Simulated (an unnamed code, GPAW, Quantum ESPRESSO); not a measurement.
# The valence band of TaC as photoemission sees it, part 7 of 7

Aim: the valence spectrum of TaC from He I to hard X-rays, and which orbitals make each feature.

unnamed code, Quantum ESPRESSO 7.5 and GPAW 26.7.0; DFT, PBE, plane-wave PAW, default files, scalar-relativistic (the session's first sound run).

So far. Step 5 (The same cell in Quantum ESPRESSO): The run ends at a pressure of 5.12 GPa. Step 8 (Quantum ESPRESSO: bands): Of the bands kept, 3 cross the Fermi level on this path.

The database entry behind the starting cell differs from later determinations by our own check (0.1 to 0.3 % short, probably kX units), so it need not match the best structure at ambient conditions.

## (9) GPAW, plane waves

This step: DFT, PBE, PAW datasets of GPAW, plane waves, scalar-relativistic (GPAW 26.7.0).

GPAW, with its own PAW datasets and plane waves, is a further check on the main run's cell.

run.py reads:

```python
import json
import numpy as np
from ase import Atoms
from ase.parallel import paropen
from gpaw import GPAW, PW, FermiDirac, Mixer, MixerDif, setup_paths

atoms = Atoms(['Ta', 'C'],
              cell=[[0.0, 2.223, 2.223], [2.223, 0.0, 2.223], [2.223, 2.223, 0.0]],
              scaled_positions=[[0.0, 0.0, 0.0], [0.5, 0.5, 0.5]],
              pbc=(True, True, True))
params = dict(mode=PW(500),
              xc='PBE',
              kpts={'size': (14, 14, 14), 'gamma': True},
              occupations=FermiDirac(0.05),
              nbands=-8,
              maxiter=200,
              txt='gs.txt')
atoms.calc = calc = GPAW(**params)
atoms.get_potential_energy()
ef = calc.get_fermi_level()
nk, ns = len(calc.get_ibz_k_points()), calc.get_number_of_spins()
out = dict(free=atoms.get_potential_energy(force_consistent=True), ef=ef, nel=calc.get_number_of_electrons(), cell=atoms.cell[:], frac=atoms.get_scaled_positions(wrap=False),
           eig=[[calc.get_eigenvalues(k, s) for k in range(nk)] for s in range(ns)], forces=atoms.get_forces(apply_constraint=False))
dense = calc.fixed_density(kpts={'size': (22, 22, 22), 'gamma': True}, txt='dos.txt')
out['eig_dense'] = [[dense.get_eigenvalues(k, s) for k in range(len(dense.get_ibz_k_points()))] for s in range(ns)]
dos = dense.dos(shift_fermi_level=False)
e = ef + np.arange(-36, 12, 0.05)
out['e'], out['dos'] = e - ef, dos.raw_dos(e, width=0.1)
kpts = [[0.0, 0.0, 0.0], [0.033333, 0.0, 0.033333], [0.066667, 0.0, 0.066667], [0.1, 0.0, 0.1], ..., [0.5, 0.0, 0.5]]  # list cut here
bands = calc.fixed_density(kpts=kpts, symmetry='off', txt='bands.txt', convergence={'bands': -2})
out['band_e'] = [[bands.get_eigenvalues(k, s) for k in range(len(kpts))] for s in range(ns)]
with paropen('out.json', 'w') as f:
    json.dump(out, f, default=lambda a: a.tolist())
```

On the command line:

```bash
$ OMP_NUM_THREADS=1 mpirun -n 2 gpaw python run.py > run.log
```

Numbers of over 12 decimals in the logs are rounded to 6 here.

The log of the run:

```text
__  _  _
 | _ |_)|_||  |
 |__||  | ||/\| - 26.7.0

units:  Angstrom and eV
cores:  2
OpenMP: True

Versions:

Paths:

Git-hashes:

OMP_NUM_THREADS: 1

Environment variables:
  GPAW_CPUPY:          False
  GPAW_DEBUG:          False
  GPAW_MPI_BACKEND:    cgpaw
  GPAW_MPI_OPTIONS:    None
  GPAW_NO_C_EXTENSION: False
  GPAW_NO_GPU_MPI:     False
  GPAW_TRACE:          False
  GPAW_USE_GPUS:       False

Input parameters:
  mode=PW(ecut=500.0),
  kpts=MonkhorstPack(size=(14, 14, 14), gamma=True),
  maxiter=200,
  nbands=-8,
  occupations=Occupations(name='fermi-dirac', width=0.05, fixmagmom=False),
  xc=XC(name='PBE')

Diagonalizing LCAO Hamiltonian
Converting LCAO to pw mode

              C

       Ta

Atoms  # Å, Bohr magnetons
|   | symbol |        x |        y |        z |    initial magnetic moments |
|---|--------|----------|----------|----------|-----------------------------|
| 0 |     Ta | 0.000000 | 0.000000 | 0.000000 | ( 0.0000,  0.0000,  0.0000) |
| 1 |      C | 2.223000 | 2.223000 | 2.223000 | ( 0.0000,  0.0000,  0.0000) |

Unit cell  # Å
| periodic |        x |        y |        z |  lengths |    angles |
|----------|----------|----------|----------|----------|-----------|
|      yes | 0.000000 | 2.223000 | 2.223000 | 3.143797 | 60.000000 |
|      yes | 2.223000 | 0.000000 | 2.223000 | 3.143797 | 60.000000 |
|      yes | 2.223000 | 2.223000 | 0.000000 | 3.143797 | 60.000000 |

Number of symmetries: 48
Symmetry operations  # r_c * U_cc + t_c -> r_c
|    | kind |            matrix            |
|----|------|------------------------------|
|  0 |  σ   |  1, 0, 0,  1, 0,-1,  1,-1, 0 |
|  1 |  C2  |  1, 0, 0,  1,-1, 0,  1, 0,-1 |
|  2 |  E   |  1, 0, 0,  0, 1, 0,  0, 0, 1 |
|  3 |  σ   |  1, 0, 0,  0, 0, 1,  0, 1, 0 |
|  4 |  C4  |  1, 0,-1,  1, 0, 0,  1,-1, 0 |
|  5 |  S6  |  1, 0,-1,  1,-1, 0,  1, 0, 0 |
|  6 |  σ   |  1, 0,-1,  0, 1,-1,  0, 0,-1 |
|  7 |  C3  |  1, 0,-1,  0, 0,-1,  0, 1,-1 |
|  8 |  S6  |  1,-1, 0,  1, 0, 0,  1, 0,-1 |
|  9 |  C4  |  1,-1, 0,  1, 0,-1,  1, 0, 0 |
| 10 |  C3  |  1,-1, 0,  0,-1, 1,  0,-1, 0 |
| 11 |  σ   |  1,-1, 0,  0,-1, 0,  0,-1, 1 |
| 12 |  σ   |  0, 1, 0,  1, 0, 0,  0, 0, 1 |
| 13 |  C4  |  0, 1, 0,  0, 1,-1, -1, 1, 0 |
| 14 |  C3  |  0, 1, 0,  0, 0, 1,  1, 0, 0 |
| 15 |  S6  |  0, 1, 0, -1, 1, 0,  0, 1,-1 |
| 16 |  C2  |  0, 1,-1,  1, 0,-1,  0, 0,-1 |
| 17 |  σ   |  0, 1,-1,  0, 1, 0, -1, 1, 0 |
| 18 |  S4  |  0, 1,-1,  0, 0,-1,  1, 0,-1 |
| 19 |  C4  |  0, 1,-1, -1, 1, 0,  0, 1, 0 |
| 20 |  C3  |  0, 0, 1,  1, 0, 0,  0, 1, 0 |
| 21 |  σ   |  0, 0, 1,  0, 1, 0,  1, 0, 0 |
| 22 |  S6  |  0, 0, 1,  0,-1, 1, -1, 0, 1 |
| 23 |  C4  |  0, 0, 1, -1, 0, 1,  0,-1, 1 |
| 24 |  S4  |  0, 0,-1,  1, 0,-1,  0, 1,-1 |
| 25 |  C3  |  0, 0,-1,  0, 1,-1,  1, 0,-1 |
| 26 |  C2  |  0, 0,-1,  0,-1, 0, -1, 0, 0 |
| 27 |  S6  |  0, 0,-1, -1, 0, 0,  0,-1, 0 |
| 28 |  S4  |  0,-1, 1,  1,-1, 0,  0,-1, 0 |
| 29 |  C4  |  0,-1, 1,  0, 0, 1, -1, 0, 1 |
| 30 |  C2  |  0,-1, 1,  0,-1, 0,  1,-1, 0 |
| 31 |  σ   |  0,-1, 1, -1, 0, 1,  0, 0, 1 |
| 32 |  C3  |  0,-1, 0,  1,-1, 0,  0,-1, 1 |
| 33 |  S6  |  0,-1, 0,  0, 0,-1, -1, 0, 0 |
| 34 |  S4  |  0,-1, 0,  0,-1, 1,  1,-1, 0 |
| 35 |  C2  |  0,-1, 0, -1, 0, 0,  0, 0,-1 |
| 36 |  C2  | -1, 1, 0,  0, 1, 0,  0, 1,-1 |
| 37 |  S6  | -1, 1, 0,  0, 1,-1,  0, 1, 0 |
| 38 |  S4  | -1, 1, 0, -1, 0, 1, -1, 0, 0 |
| 39 |  C3  | -1, 1, 0, -1, 0, 0, -1, 0, 1 |
| 40 |  S6  | -1, 0, 1,  0, 0, 1,  0,-1, 1 |
| 41 |  C2  | -1, 0, 1,  0,-1, 1,  0, 0, 1 |
| 42 |  C3  | -1, 0, 1, -1, 1, 0, -1, 0, 0 |
| 43 |  S4  | -1, 0, 1, -1, 0, 0, -1, 1, 0 |
| 44 |  C2  | -1, 0, 0,  0, 0,-1,  0,-1, 0 |
| 45 |  i   | -1, 0, 0,  0,-1, 0,  0, 0,-1 |
| 46 |  σ   | -1, 0, 0, -1, 1, 0, -1, 0, 1 |
| 47 |  C2  | -1, 0, 0, -1, 0, 1, -1, 1, 0 |

BZ-sampling:
  Number of BZ points: 2744
  Number of IBZ points: 104

  Monkhorst-Pack size: [14, 14, 14]
  Monkhorst-Pack shift: [0.035714, 0.035714, 0.035714]

K-points  # in reciprocal-cell coordinates
|     |                                coordinates |     weight |
|-----|--------------------------------------------|------------|
|   0 | (  0.00000000,   0.00000000,   0.00000000) | 0.00036443 |
|   1 | (  0.07142857,   0.07142857,   0.00000000) | 0.00218659 |
|   2 | (  0.07142857,   0.07142857,   0.07142857) | 0.00291545 |
|   3 | (  0.14285714,   0.07142857,   0.07142857) | 0.00437318 |
|   4 | (  0.14285714,   0.14285714,   0.00000000) | 0.00218659 |
|   5 | (  0.14285714,   0.14285714,   0.07142857) | 0.00874636 |
|   6 | (  0.14285714,   0.14285714,   0.14285714) | 0.00291545 |
|   7 | (  0.21428571,   0.14285714,   0.07142857) | 0.00874636 |
|   8 | (  0.21428571,   0.14285714,   0.14285714) | 0.00874636 |
|   9 | (  0.21428571,   0.21428571,   0.00000000) | 0.00218659 |
| ... |                                            |            |
| 103 | (  0.50000000,   0.50000000,   0.50000000) | 0.00145773 |

Plane wave coefficients: 568
Cutoff: 500.0 eV

Spin-components: 1 (collinear spins)
Bands:           16
Projectors:      11
Spin-degeneracy: 2
Datatype:        complex128

  Storage: CPU
  Wave functions: 14_297_088 bytes (7_148_544 per core)
  Projectors: 19_658_496 bytes (9_829_248 per core)

Parallelization:
  kpt:    2
  domain: 1
  band:   1

Density:
  Valence electrons: 17.0
  Components: 1
  Grid points: [18 18 18]
  Charge: 0.0  # |e|

Potential:
  Grid points: [18 18 18]

species:
  Ta:
    name:    Tantalum
    Z:       73.0
    valence: 13
    core:    60
    charge:  0.0  # [|e|]
    file:    Ta.PBE.gz
    compensation charges:
      type: gauss
      rc: 0.42  # [Å]
      lmax: 2
    cutoffs:
      filter: 2.36  # [Å]
      core: 3.45  # [Å]
    projectors
    | kind |    occ | energy [eV] | rcut [Å] |
    |------|--------|-------------|----------|
    |   5s |  2.000 |     -72.790 |    1.365 |
    |   6s |  2.000 |      -5.429 |    1.365 |
    |   5p |  6.000 |     -39.427 |    1.349 |
    |   6p |  0.000 |      -1.396 |    1.349 |
    |   5d |  3.000 |      -3.603 |    1.307 |
    |    d |        |      23.609 |    1.307 |

    Using partial waves for Ta as LCAO basis

  C:
    name:    Carbon
    Z:       6.0
    valence: 4
    core:    2
    charge:  0.0  # [|e|]
    file:    C.PBE.gz
    compensation charges:
      type: gauss
      rc: 0.20  # [Å]
      lmax: 2
    cutoffs:
      filter: 1.14  # [Å]
      core: 1.14  # [Å]
    projectors
    | kind |    occ | energy [eV] | rcut [Å] |
    |------|--------|-------------|----------|
    |   2s |  2.000 |     -13.751 |    0.635 |
    |   2p |  2.000 |      -5.284 |    0.635 |
    |    s |        |      13.461 |    0.635 |
    |    p |        |      21.927 |    0.635 |
    |    d |        |       0.000 |    0.635 |

    Using partial waves for C as LCAO basis

Reference energy: -425200.069516  # eV

eigensolver:
  PPCG
  Converge bands: occupied
  niter=2

density mixing:
  MSR1-Mixer
  Pratt-step length: 0.05
  Maximum mixing coefficient: 0.75
  Old densities: 10
  SVD Regularization: 0.005
  Good broyden scale: 1.0
  Trust region scale: 1.0
  Backstep threshold: 4.0
  History deletion threshold: 6.0
  Fourier metric: weight=20.0, sigma=0.015

occupation numbers:
  Fermi-Dirac:
    width: 0.0500  # eV

poisson solver:
  ecut: 4000.0  # eV

xc functional:
  name: PBE with 2 nearest neighbor stencil

convergence criteria:
- Maximum [total energy] change in last 3 cyles: 0.0005 eV / valence electron
- Maximum integral of absolute [dens]ity change: 0.0001 electrons / valence electron
- Maximum integral of absolute [eigenst]ate change: 4e-08 eV^2 / valence electron
maximum number of iterations: 200

SCF iterations
|iter     |      energy | eigst |  dens |
|---------|-------------|-------|-------|
|iter:   1|  -22.293149 | +0.08 |       |
|iter:   2|  -21.693223 | -2.18 | -0.85 |
|iter:   3|  -20.238105 | -1.16 | -0.91 |
|iter:   4|  -20.247948 | -3.16 | -1.70 |
|iter:   5|  -20.257053 | -3.47 | -1.92 |
|iter:   6|  -20.256976 | -5.23 | -3.04 |
|iter:   7|  -20.256975c| -6.76 | -3.75 |
|iter:   8|  -20.256975c| -7.62c| -4.25c|

Converged in 8 steps
Energy contributions relative to reference atoms: (reference = -425200.069516)

Energy contributions:
  Kinetic:          20.899322
  Coulomb:         -21.618293
  Zero:             -0.151152
  External:          0.000000
  Xc:              -19.383366
  Entropy:          -0.006971
  Spinorbit:         0.000000
  ----------------------------
  Free energy:     -20.260461
  Extrapolated:    -20.256975

dipole moment: (-15.958385, -15.958385, -15.958385)  # |e|*Ang

Fermi level: 14.311
Eigenvalues  # (at kpt = [0.000, 0.000, 0.000])
| band index |      eig [eV] | occ [0-2] |
|------------|---------------|-----------|
|          0 |       -54.357 |     2.000 |
|        ... |               |           |
|          3 |       -20.825 |     2.000 |
|          4 |        -0.573 |     2.000 |
|          5 |        12.908 |     2.000 |
|          6 |        12.908 |     2.000 |
|          7 |        12.908 |     2.000 |
|          8 |        13.735 |     2.000 |
|          9 |        13.735 |     2.000 |
|         10 |        13.735 |     2.000 |
|         11 |        14.921 |     0.000 |
|         12 |        14.921 |     0.000 |
|         13 |        20.900 |     0.000 |
|         14 |        38.189 |     0.000 |
|         15 |        38.189 |     0.000 |

No gap
No difference between direct/indirect transitions

Forces  # eV/Ang
|        x |        y |        z |
|----------|----------|----------|
| -0.00000 |  0.00000 | -0.00000 |  # Ta   0
|  0.00000 | -0.00000 |  0.00000 |  # C    1

  Forces:  0.041  #

Max RSS: 290.688  # MiB
```

Numbers from this step:

| Item | Value |
| --- | --- |
| free energy | -20.26 eV |
| Fermi energy | 14.31 eV |
| DOS at the Fermi level | 0.533 states/eV/cell |

Electronic bands along the path, in eV, zero at the Fermi level; # counts the bands kept:

| point | #2 | #3 | #4 | #5 | #6 | #7 | #8 | #9 |
| --- | --- | --- | --- | --- | --- | --- | --- | --- |
| Γ | -1.40 | -1.40 | -1.40 | -0.58 | -0.58 | -0.58 | 0.61 | 0.61 |
| 0.47 of the way | -5.86 | -3.16 | -2.52 | -2.52 | 1.40 | 2.88 | 2.88 | 5.39 |
| X | -4.69 | -4.63 | -1.85 | -1.85 | 2.58 | 4.05 | 4.05 | 6.93 |
| 0.53 of the way | -4.98 | -4.79 | -2.75 | -1.67 | 3.77 | 3.95 | 4.05 | 6.84 |
| U | -5.98 | -4.97 | -3.92 | -0.68 | 3.10 | 3.95 | 6.26 | 6.34 |
| jump to K | -5.98 | -4.97 | -3.92 | -0.68 | 3.10 | 3.95 | 6.26 | 6.34 |
| 0.47 of the way | -6.41 | -4.88 | -4.54 | 0.23 | 2.25 | 2.56 | 4.00 | 8.75 |
| Γ | -1.40 | -1.40 | -1.40 | -0.58 | -0.58 | -0.58 | 0.61 | 0.61 |
| 0.47 of the way | -5.02 | -3.99 | -3.99 | 0.18 | 0.18 | 0.85 | 5.34 | 5.34 |
| L | -8.81 | -5.56 | -5.56 | 2.67 | 2.67 | 3.67 | 5.31 | 9.94 |
| 0.47 of the way | -7.68 | -5.19 | -4.99 | 1.62 | 1.95 | 3.54 | 7.36 | 8.06 |
| W | -5.37 | -5.07 | -5.07 | 1.55 | 1.55 | 4.06 | 4.98 | 6.37 |
| 0.47 of the way | -4.95 | -4.88 | -4.04 | -0.58 | 3.38 | 4.06 | 4.21 | 6.75 |
| X | -4.69 | -4.63 | -1.85 | -1.85 | 2.58 | 4.05 | 4.05 | 6.93 |

The electronic bands as a text plot (rows in eV, shown from -8.0 to 8.0 only):

```
    7.7 |          *                          *       *
    7.0 |        ** ***** *      *           * *     ****    ****
    6.3 |       *        **                     *  **   *****
    5.7 |     **         * *      *         *    **
    5.0 |                   **                           ****
    4.3 |    *    *******     **   *       *             ********
    3.7 |   *  ***     ******   *         *      ********    ***
    3.0 |  *  *       *  **  *** ** *           * *         *  *
    2.3 | *      *****     * * **  * *   *     *******     *    *
    1.7 |    ****           **   *  *   *    **      ******
    1.0 |*****             *  *   ** ***    **             *
    0.3 |***              *    **  ***   ****               *
   -0.3 |*                       *  ***** **                 *
   -1.0 |*               *        ********                    *
   -1.7 |***       ******            ****                      **
   -2.3 | *********   **            **  **                     *
   -3.0 |  *  *         *          **     *
   -3.7 |   *  **        *       ***      ***                 *
   -4.3 |        *****    **    ***        *                 *  *
   -5.0 |    *     ***************          ***      ************
   -5.7 |     *   *      *                     ******    **
   -6.3 |      ***        *     *            *          *
   -7.0 |                  ** **              *        *
   -7.7 |                    *                 *     **
         Γ           X  U|K            Γ         L        W     X
```

The DOS has structure finer than the step of the table below, so its rows give means over 0.5 eV, whole bins alone (the curve runs from -15.9 to 7.95 eV). Peaks (eV: height): -11.65: 1.26, -5.05: 4.77, 4.05: 2.67, 7.55: 1.35.

DOS against E, zero at the Fermi level; means over each step:

| E (eV) | DOS (states/eV/cell) |
| --- | --- |
| -15.5 | 0 |
| -15.0 | 0.00820 |
| -14.5 | 0.0702 |
| -14.0 | 0.125 |
| -13.5 | 0.176 |
| -13.0 | 0.299 |
| -12.5 | 0.819 |
| -12.0 | 1.07 |
| -11.5 | 1.03 |
| -11.0 | 0.341 |
| -10.5 | 0.0582 |
| -10.0 | 0 |
| -9.5 | 0 |
| -9.0 | 0.00540 |
| -8.5 | 0.112 |
| -8.0 | 0.248 |
| -7.5 | 0.540 |
| -7.0 | 0.727 |
| -6.5 | 0.812 |
| -6.0 | 0.641 |
| -5.5 | 1.02 |
| -5.0 | 3.63 |
| -4.5 | 1.88 |
| -4.0 | 0.946 |
| -3.5 | 0.611 |
| -3.0 | 0.446 |
| -2.5 | 0.311 |
| -2.0 | 0.311 |
| -1.5 | 0.444 |
| -1.0 | 0.520 |
| -0.5 | 0.579 |
| 0.0 | 0.636 |
| 0.5 | 0.737 |
| 1.0 | 0.826 |
| 1.5 | 0.939 |
| 2.0 | 1.22 |
| 2.5 | 1.54 |
| 3.0 | 1.70 |
| 3.5 | 1.79 |
| 4.0 | 1.99 |
| 4.5 | 0.517 |
| 5.0 | 0.608 |
| 5.5 | 0.610 |
| 6.0 | 0.574 |
| 6.5 | 0.840 |
| 7.0 | 1.09 |
| 7.5 | 1.20 |

## (10) Cross-check between programs

Each program ran the same cell and functional with its own potentials and basis. Levels are from each run's zero of energy.

| quantity | unnamed code | QE | GPAW |
| --- | --- | --- | --- |

## (11) Outcome

- least gap on the mesh and the path: under 0.05 eV or none
- strongest listed peak within 13 eV of the zero, at 1486.7 eV: 5.0 eV binding, mostly Ta 5d
- strongest listed peak within 13 eV of the zero, at 21.2 eV: 5.0 eV binding, mostly Ta 5d
- Ta 5d centre of the filled part: -5.25 eV (3.7 states an atom)
- PBE (4.5 s on 2 threads): no clear gap, highest Al Kα peak within 13 eV at 5.0 eV (Ta 5d)
- spin–orbit (45 s on 2 threads): no clear gap, highest Al Kα peak within 13 eV at 4.9 eV (Ta 5d)
- LDA (4.4 s on 2 threads): no clear gap, highest Al Kα peak within 13 eV at 4.8 eV (Ta 5d)
- qe: no clear gap, highest Al Kα peak within 13 eV at 4.9 eV (Ta 5d)

What this shows: TaC is without a gap at the base level, and its valence spectrum changes with photon energy as the shells' cross sections do. At 21.2 eV the valence spectrum has its highest listed peak within 10.8 eV at 5.0 eV (Ta 5d). At 1486.7 eV the valence spectrum has its highest listed peaks within 13 eV at 0.3 eV (Ta 5d), 5.0 eV (Ta 5d) and 11.8 eV (Ta 5d). The shell named is the one with most of the intensity, cross sections included, not always the one with most states there. At 21.2 eV the area is led by Ta 5d (67 %), at 8047.8 eV by Ta 5d (88 %). Kohn–Sham levels aren't quasiparticle energies, so peak positions are approximate. Each run has its own recipe for the spectra (widths, photon energies, in some runs the light), so peak heights and places can differ between runs for that reason too.

[Logs are printed without paths, hosts, clocks, repeated set-up lines and the standing remarks that a program may print on its own settings, such as how far it seeks lower states.]

[Hosts, paths, dates, database ids (printed as entryN), source tags and the programs' standing remarks are cut or masked in the printed files.]

[Maps of the electrostatic potential energy from the unnamed code leave out the sawtooth potential of an applied field or a dipole correction, so their vacuum need not be flat; work functions include it.]

[Peak lists hold at most the 14 tallest peaks of each spectrum; further lines can be left out.]
